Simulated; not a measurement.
# BaCeO3 (Pm-3m): from the cell to its phonons, part 2 of 3

How does BaCeO3 (Pm-3m) vibrate, and is this structure a minimum?

DFT PBEsol+U, scalar-relativistic, plane waves, PAW.

So far. Step 3 (Relaxing to small forces for the phonons): The forces vanish by symmetry and the pressure is 0.008 GPa, within the tolerances set. The cell now holds 17.36 Å³/atom. The relaxed cell has a = 4.428 Å (conventional setting).

The database entry behind the starting cell is an old determination (1934), so it need not match the best structure at ambient conditions.

## Step 4: Linear response at the zone centre

The zone centre comes first: it holds the modes that light can see, as far as symmetry allows. The response to a homogeneous field gives the Born charges and the dielectric tensor.

The input, input.yaml:

```yaml
crystal:
  lattice:
    - [4.4276656135, 0.0, 0.0]
    - [0.0, 4.4276656135, 0.0]
    - [0.0, 0.0, 4.4276656135]
  atoms:
    - { symbol: Ba, position: [0.0, 0.0, 0.0] }
    - { symbol: Ce, position: [0.5, 0.5, 0.5] }
    - { symbol: O, position: [0.5, 0.5, 0.0] }
    - { symbol: O, position: [0.0, 0.5, 0.5] }
    - { symbol: O, position: [0.5, 0.0, 0.5] }
kpoints:
  mp_grid: { grid: [4, 4, 4] }
hamiltonian:
  xc: pbesol
  hubbard: { sites: [{ species: Ce, l: f, u_eff: 5.0 }] }
scf:
  occupations: { method: fixed }
  convergence: { dr2_threshold: 1.0e-10 }
output:
  eigenvalues: true
phonons:
  method: dfpt
  dielectric: true
  rigid_motions: translations
```

Started as:

```
> dft run input.yaml --threads 8 --pin off --max-ram 14336MiB --backend cpu --events-out ev --progress --plain --runs-dir out
```

Numbers of over 12 decimals in the logs are rounded to 6 here.

Output:

```text
[...]
Crystal: 5 atoms, lattice volume = 86.801 Å³
Basis set: ecut = 420 eV, 1743 PW (Γ), exchange–correlation on 60×60×60 points (8 copies of the dense FFT grid, shifted against one another)
Bands: 25, of which v1, the nominal top of the filled ones, is band 20 counted from 1 (19 counted from 0)
Symmetry: 48 space group operations
k-points: 30 of 64 (irreducible under 2 space group operations, time reversal used)
[...]
SCF iter   1: F=—  HF=-14039.726712 eV  |F-HF|=—  |Δ(HF+E_count)|=         —  Δρ=1.43e-1  dr2=8.71e0  ethr=3.10e-3  ⟨swp⟩=5.5  Hψ=3572  notcnv=0  defer=74
[...]
SCF iter  13: F=-14036.045550 eV  HF=-14036.045550 eV  |F-HF|=7.28e-11  |Δ(HF+E_count)|=  3.02e-10  Δρ=2.83e-7  dr2=7.97e-11  ethr=1.00e-12  ⟨swp⟩=16.2  Hψ=6730  notcnv=0
SCF 1 converged in 13 iterations: F = -14036.045550 eV  dr2 = 7.97e-11
[...]
NSCF: frozen V_eff on 10 k-points
[...]
DFPT response loops at q = (0, 0, 0) (fractional): preconditioner auto → none (the input reference at scf.mixing.eps_inf says where Resta's filter doesn't serve); β = 0.50; Anderson in place of MSR1; while a model of the screening serves, it and β = 1 on shorter waves in the place of filter and β
DFPT response loops at Γ: preconditioner auto → none (the input reference at scf.mixing.eps_inf says where Resta's filter doesn't serve); β = 0.50; Broyden in place of MSR1
── the response to a field inside a basis, on 6×6×6 k-points: an SCF that follows is theirs, and a resumed run solves both again ──
Bands: 21, of which v1, the nominal top of the filled ones, is band 20 counted from 1 (19 counted from 0)
k-points: 10 of 216
[...]
Eigensolver: Dense (10 Hₖ)
SCF iter   1: F=—  HF=-14036.035811 eV  |F-HF|=—  |Δ(HF+E_count)|=         —  Δρ=5.74e-4  dr2=1.44e-4  ethr=1.00e-1
[...]
SCF iter   7: F=-14036.035795 eV  HF=-14036.035795 eV  |F-HF|=4.55e-11  |Δ(HF+E_count)|=  4.37e-11  Δρ=2.44e-7  dr2=6.34e-11  ethr=1.97e-12
SCF 1 converged in 7 iterations: F = -14036.035795 eV  dr2 = 6.34e-11
[...]
WARN: field response: ε∞ stands inside a basis, on 6×6×6 points; the force constants stand on the 4×4×4 k-mesh, whose period is 13.58 times the interband length at k = (0.0000, 0.0000, 0.0000), direct gap 3.323 eV, under 14: take them and everything formed from them as unconverged, and compare with a denser kpoints.mp_grid
SCF converged after 13 iterations
Free energy (F): -14036.045550 eV
[...]
Internal energy: -14036.045550 eV  (E = F + TS)
E sigma→0 (E₀):  -14036.045550 eV
Fermi energy:    9.150915 eV
[...]
--- Band table (eV; the first three rows and the last of 30) ---
  k-point 0: bands = [... 16 lower, 7.9391, 9.1509, 9.1509, 9.1509, 12.4743, 12.6913, 12.6913, 12.6913, ... 1 higher]
  k-point 1: bands = [... 16 lower, 7.7415, 7.8888, 9.1007, 9.1007, 12.4415, 12.5158, 12.5158, 12.5674, ... 1 higher]
  k-point 2: bands = [... 16 lower, 7.5316, 7.5316, 9.0668, 9.0668, 12.3682, 12.4235, 12.4761, 12.4761, ... 1 higher]
  k-point 29: bands = [... 16 lower, 7.1296, 8.7916, 8.7916, 8.7916, 12.0321, 12.0321, 12.0321, 12.3858, ... 1 higher]
Occupation matrices written to <dir>
--- Phonons (Γ-DFPT): 4 representative perturbations + reference (Σ response iterations 33) ---
  k mesh reduced under 2 symmetry operations, with k and −k counted as one. Each operation leaves every solved perturbation unchanged. A smaller set is not considered because the run has a Hubbard term
  ASR residual: 2.931e-4 → 0.000e0 eV/Å²; symmetrization residual: 7.228e-8 eV/Å²
  ASR residual per site (eV/Å²): 2.96e-5 2.93e-4 1.63e-4 1.63e-4 1.63e-4
  Γ frequencies (cm⁻¹): -90.85 -90.85 -90.85 0.00 0.00 0.00 34.32 34.32 34.32 161.13 161.13 161.13 459.01 459.01 459.01
  ε∞ (high-frequency dielectric tensor):
        5.021663     0.000000     0.000000
        0.000000     5.021663     0.000000
        0.000000     0.000000     5.021663
  softest optical mode at Γ: -90.85 cm⁻¹; the repairs (sum rule, projections) moved no ω² at Γ by more than (1.67 cm⁻¹)²
  Born effective charges Z* (e; rows j = field, columns β = displacement):
    site 0:
         2.73885   -0.00000   -0.00000
        -0.00000    2.73885    0.00000
         0.00000    0.00000    2.73885
    site 1:
         5.61176   -0.00000   -0.00000
        -0.00000    5.61176    0.00000
         0.00000    0.00000    5.61176
    site 2:
        -1.68952    0.00000   -0.00000
         0.00000   -1.68952    0.00000
         0.00000    0.00000   -4.97157
    site 3:
        -4.97157    0.00000   -0.00000
         0.00000   -1.68952    0.00000
         0.00000    0.00000   -1.68952
    site 4:
        -1.68952   -0.00000    0.00000
        -0.00000   -4.97157    0.00000
        -0.00000   -0.00000   -1.68952
  Z* charge neutrality: 3.428e-3 e pre-enforcement
  solved inside a basis spanned on kpoints, on 6×6×6 k-points, its susceptibility summed on 8×8×8: ε∞ is read to err by 1.3e-2, Z* by 2.6e-2 e (field_mesh: kpoints solves on kpoints); Z* is corrected for what the basis lacks
  optical modes at Γ without the LO–TO term, one row a degenerate level:
      ω (cm⁻¹)  modes    IR ((D/Å)²/amu)
        -90.85      3            32.6150
         34.32      3             0.0000
        161.13      3            18.7664
        459.01      3            99.5770
  optical modes at Γ + LO–TO along q̂ = [1.0000, 0.0000, 0.0000]:
      ω (cm⁻¹)  modes    IR ((D/Å)²/amu)
        -90.85      2            21.7433
         34.32      3             0.0000
         85.09      1             0.6533
        161.13      2            12.5109
        229.21      1             3.1816
        459.01      2            66.3846
        644.08      1            46.4845
  optical modes at Γ + LO–TO along q̂ = [0.0000, 1.0000, 0.0000]:
      ω (cm⁻¹)  modes    IR ((D/Å)²/amu)
        -90.85      2            21.7433
         34.32      3             0.0000
         85.09      1             0.6533
        161.13      2            12.5109
        229.21      1             3.1816
        459.01      2            66.3846
        644.08      1            46.4845
  optical modes at Γ + LO–TO along q̂ = [0.0000, 0.0000, 1.0000]:
      ω (cm⁻¹)  modes    IR ((D/Å)²/amu)
        -90.85      2            21.7433
         34.32      3             0.0000
         85.09      1             0.6533
        161.13      2            12.5109
        229.21      1             3.1816
        459.01      2            66.3846
        644.08      1            46.4845
```

Run time: 18 s. Hardware: 8 threads of AMD EPYC 7R43, shared host; peak memory 1.2 GiB; 1.8 min of CPU time.

This step gave:

```yaml
sum_rule_residual_before_enforcement: 2.93e-4 eV/Å²
miss_of_the_charge_sum_rule: 0.003428 e
estimated_error_of_the_dielectric_tensor: 0.01339
estimated_error_of_the_born_charges: 0.02619 e
point_group: m-3m
highest_optical_mode_at_the_zone_centre_no_lo_to_term: 459.0 cm⁻¹
lowest_optical_zone_centre_mode: -90.85 cm⁻¹
mean_high_frequency_dielectric_constant: 5.022
largest_born_charge_third_of_the_trace: 5.612 e
top_of_the_zone_centre_spectrum_with_the_field: 644.1 cm⁻¹
```

Without the LO-TO term. Patterns of degenerate modes are one choice out of their space. Modes at Γ, with each element's share of the kinetic energy (negative means imaginary):

| mode | frequency (cm⁻¹) | symmetry | Ba % | Ce % | O % |
| --- | --- | --- | --- | --- | --- |
| 1 | -90.8 | T1u | 39 | 4 | 57 |
| 2 | -90.8 | T1u | 39 | 4 | 57 |
| 3 | -90.8 | T1u | 39 | 4 | 57 |
| 4 | 0.0 | acoustic | 42 | 43 | 15 |
| 5 | 0.0 | acoustic | 42 | 43 | 15 |
| 6 | 0.0 | acoustic | 42 | 43 | 15 |
| 7 | 34.3 | T2u | 0 | 0 | 100 |
| 8 | 34.3 | T2u | 0 | 0 | 100 |
| 9 | 34.3 | T2u | 0 | 0 | 100 |
| 10 | 161.1 | T1u | 19 | 48 | 33 |
| 11 | 161.1 | T1u | 19 | 48 | 33 |
| 12 | 161.1 | T1u | 19 | 48 | 33 |
| 13 | 459.0 | T1u | 0 | 5 | 95 |
| 14 | 459.0 | T1u | 0 | 5 | 95 |
| 15 | 459.0 | T1u | 0 | 5 | 95 |

Displacements in mode 1 (-90.8 cm⁻¹), the largest set to 1:
```
Ba1 -0.08 -0.22  0.41
Ce2  0.03  0.07 -0.14
O3   0.20  0.53 -0.31
O4   0.06  0.53 -1.00
O5   0.20  0.16 -1.00
```

Displacements in mode 15 (459.0 cm⁻¹), the largest set to 1:
```
Ba1  0.00 -0.01  0.00
Ce2  0.00 -0.08  0.01
O3   0.00 -0.13 -0.20
O4   0.00 -0.13  0.03
O5   0.00  1.00  0.03
```

Optical modes at the zone centre, without and with the macroscopic field of the longitudinal modes; each column is sorted by frequency, so a row need not hold one and the same mode. Modes with and without the field, by row:

| rank among optical modes | no field (cm⁻¹) | q along (1, 0, 0) (cm⁻¹) |
| --- | --- | --- |
| 1 | -90.8 | -90.8 |
| 2 | -90.8 | -90.8 |
| 3 | -90.8 | 34.3 |
| 4 | 34.3 | 34.3 |
| 5 | 34.3 | 34.3 |
| 6 | 34.3 | 85.1 |
| 7 | 161.1 | 161.1 |
| 8 | 161.1 | 161.1 |
| 9 | 161.1 | 229.2 |
| 10 | 459 | 459 |
| 11 | 459 | 459 |
| 12 | 459 | 644.1 |

Born charge (rows field, columns displacement) (e), principal values of the symmetric part by kind of site:

| atom | atoms with these values | low | middle | high | mean |
| --- | --- | --- | --- | --- | --- |
| Ba1 | 1 | 2.74 | 2.74 | 2.74 | 2.74 |
| Ce2 | 1 | 5.61 | 5.61 | 5.61 | 5.61 |
| O3 | 3 | -4.97 | -1.69 | -1.69 | -2.78 |

In full for O3:

```
-1.69  0.00  0.00
 0.00 -1.69  0.00
 0.00  0.00 -4.97
```

High-frequency dielectric tensor:

```
5.02 0.00 0.00
0.00 5.02 0.00
0.00 0.00 5.02
```

Transverse modes; imaginary modes are left out. Infrared lines, with heights relative to the strongest:

| position (cm⁻¹) | label | relative intensity |
| --- | --- | --- |
| 34 | T2u | 0.0 |
| 161 | T1u | 19 |
| 459 | T1u | 100 |

Before it was imposed, the acoustic sum rule was missed by 2.9e-4 eV/Å² and the charge sum rule by 0.0034 e. Small misses are needed for a sound result but don't prove that mesh and cutoff are converged. The lowest optical mode is imaginary, 90.8i cm⁻¹, so the energy falls along it.

The log warns of the k mesh: “the force constants stand on the 4×4×4 k-mesh, whose period is 13.58 times the interband length at k = (0.0000, 0.0000, 0.0000), direct gap 3.323 eV, under 14: take them and everything formed from them as unconverged”.

## Step 5: Phonons on a q mesh

Stability and thermal properties need the whole zone. Linear response on a 4×4×4 q mesh gives force constants as far as a supercell of that size would, and the tensors from the zone-centre run are typed in so that the long-range dipole term is interpolated apart.

input.yaml, the sections that differ from step 4:

```yaml
phonons:
  method: dfpt
  qmesh: [4, 4, 4]
  temperatures: { t_max: 1000, t_step: 50 }
  qpath:
    path:
      - [[0.0, 0.0, 0.0], [0.0, 0.5, 0.0], [0.5, 0.5, 0.0], [0.0, 0.0, 0.0], [0.5, 0.5, 0.5], [0.0, 0.5, 0.0]]
      - [[0.5, 0.5, 0.5], [0.5, 0.5, 0.0]]
    npoints: 10
  non_analytic_term:
    high_frequency_dielectric_tensor: [[5.0217, 0.0, 0.0], [0.0, 5.0217, 0.0], [0.0, 0.0, 5.0217]]
    born_effective_charges:
      - { species: Ba, tensor: [[2.7389, 0.0, 0.0], [0.0, 2.7389, 0.0], [0.0, 0.0, 2.7389]] }
      - { species: Ce, tensor: [[5.6118, 0.0, 0.0], [0.0, 5.6118, 0.0], [0.0, 0.0, 5.6118]] }
      - { species: O, tensor: [[-1.6895, 0.0, 0.0], [0.0, -1.6895, 0.0], [0.0, 0.0, -4.9716]] }
      - { species: O, tensor: [[-4.9716, 0.0, 0.0], [0.0, -1.6895, 0.0], [0.0, 0.0, -1.6895]] }
      - { species: O, tensor: [[-1.6895, 0.0, 0.0], [0.0, -4.9716, 0.0], [0.0, 0.0, -1.6895]] }
    source: "zone-centre run at this cell"
# crystal, kpoints, hamiltonian, scf, output: as in step 4
```

Output:

```text
[...]
Crystal: 5 atoms, lattice volume = 86.801 Å³
Basis set: ecut = 420 eV, 1743 PW (Γ), exchange–correlation on 60×60×60 points (8 copies of the dense FFT grid, shifted against one another)
Bands: 25, of which v1, the nominal top of the filled ones, is band 20 counted from 1 (19 counted from 0)
Symmetry: 48 space group operations
k-points: 10 of 64
[...]
SCF iter   1: F=—  HF=-14039.726533 eV  |F-HF|=—  |Δ(HF+E_count)|=         —  Δρ=1.43e-1  dr2=8.71e0  ethr=3.10e-3  ⟨swp⟩=5.4  Hψ=1205  notcnv=0  defer=22
[...]
SCF iter  14: F=-14036.045550 eV  HF=-14036.045550 eV  |F-HF|=3.64e-12  |Δ(HF+E_count)|=  2.91e-11  Δρ=5.82e-8  dr2=2.42e-12  ethr=1.00e-12  ⟨swp⟩=6.0  Hψ=1173  notcnv=0
SCF 1 converged in 14 iterations: F = -14036.045550 eV  dr2 = 2.42e-12
[...]
SCF converged after 14 iterations
Free energy (F): -14036.045550 eV
[...]
Internal energy: -14036.045550 eV  (E = F + TS)
E sigma→0 (E₀):  -14036.045550 eV
Fermi energy:    9.150916 eV
[...]
--- Band table (eV; the first three rows and the last of 10) ---
  k-point 0: bands = [... 16 lower, 7.9391, 9.1509, 9.1509, 9.1509, 12.4743, 12.6913, 12.6913, 12.6913, ... 1 higher]
  k-point 1: bands = [... 16 lower, 7.7415, 7.8888, 9.1007, 9.1007, 12.4415, 12.5158, 12.5158, 12.5674, ... 1 higher]
  k-point 2: bands = [... 16 lower, 7.5316, 7.5316, 9.0668, 9.0668, 12.3682, 12.4235, 12.4761, 12.4761, ... 1 higher]
  k-point 9: bands = [... 16 lower, 7.1296, 8.7916, 8.7916, 8.7916, 12.0321, 12.0321, 12.0321, 12.3858, ... 1 higher]
Occupation matrices written to <dir>
[...]
ASR residual: 6.925e-5 → 0.000e0 eV/Å²; symmetrization residual: 7.265e-8 eV/Å²
  ASR residual per site (eV/Å²): 1.69e-5 5.93e-5 6.92e-5 6.92e-5 6.92e-5
[...]
--- Phonons (arbitrary-q DFPT): 10 irreducible q on the 4×4×4 mesh ---
  q = [0.0000, 0.0000, 0.0000] (star 1, of the zone-centre solve; hermiticity 1.27e-8, symmetrization 1.42e-12): -90.85 -90.85 -90.85 -0.00 0.00 0.00 34.33 34.33 34.33 161.13 161.13 161.13 459.01 459.01 459.01
  q = [0.0000, 0.0000, 0.2500] (star 6, 9 solved perturbations in 168 linear systems a pass and spin channel, the states on 24 of 64 k-point pairs; hermiticity 4.53e-9, symmetrization 4.38e-13): -71.72 -71.72 25.23 25.23 78.04 79.57 91.24 91.24 123.25 156.82 156.82 270.30 458.15 458.15 653.27
[...]
sum rule: each row above includes the acoustic sum rule's correction from the zone centre's row sums; it moved no ω² by more than (1.08 cm⁻¹)²
  mesh force constants: q→R imaginary residual 1.40e-18; ASR residual 6.925e-5 → 0.000e0 eV/Å²; symmetrization residual 2.487e-14 eV/Å²
  interpolated dispersion: 63 rows × 15 modes
  density of states and harmonic sums: on the 16×16×16 q-mesh, interpolated from the force constants of a 4×4×4 supercell (with the dipole–dipole term of supplied tensors)
  largest difference from the sums on the solved wave vectors: F 1.10e-1 eV, S 1.39e-4 and C_V 3.26e-5 eV/K
  zero-point energy: 0.178826 eV/cell   skipped modes (ω ≤ 0): 593, of them read as no rigid motion or as one in doubt: 590 (3.618e0 modes/cell left out, lowest -173.09 cm⁻¹)   left out of the sums: 2.41e-1 of the cell's modes: C_V's classical limit lies that fraction below 3 k_B per atom; for a crystal, a wire or a layer, F and S can be off by more, and a phonons.interpolated_qmesh denser along its periods is the remedy for the sampling
```

It took 2.4 min on 8 threads; peak memory 2 GiB.

This step gave:

| Item | Value |
| --- | --- |
| sum-rule residual before enforcement | 6.92e-5 eV/Å² |
| lowest frequency on the path | -173.1 cm⁻¹ |
| highest frequency on the path or at a solved wavevector | 748.8 cm⁻¹ |
| lowest mode on the q mesh (acoustic modes at Γ apart) | -173.1 cm⁻¹ |

(Part 2 of 3 ends here.)

[Logs are printed without paths, hosts, clocks, repeated set-up lines and the standing remarks that a program may print on its own settings, such as how far it seeks lower states.]

[Hosts, paths, dates, database ids (printed as entryN), source tags and the programs' standing remarks are cut or masked in the printed files.]
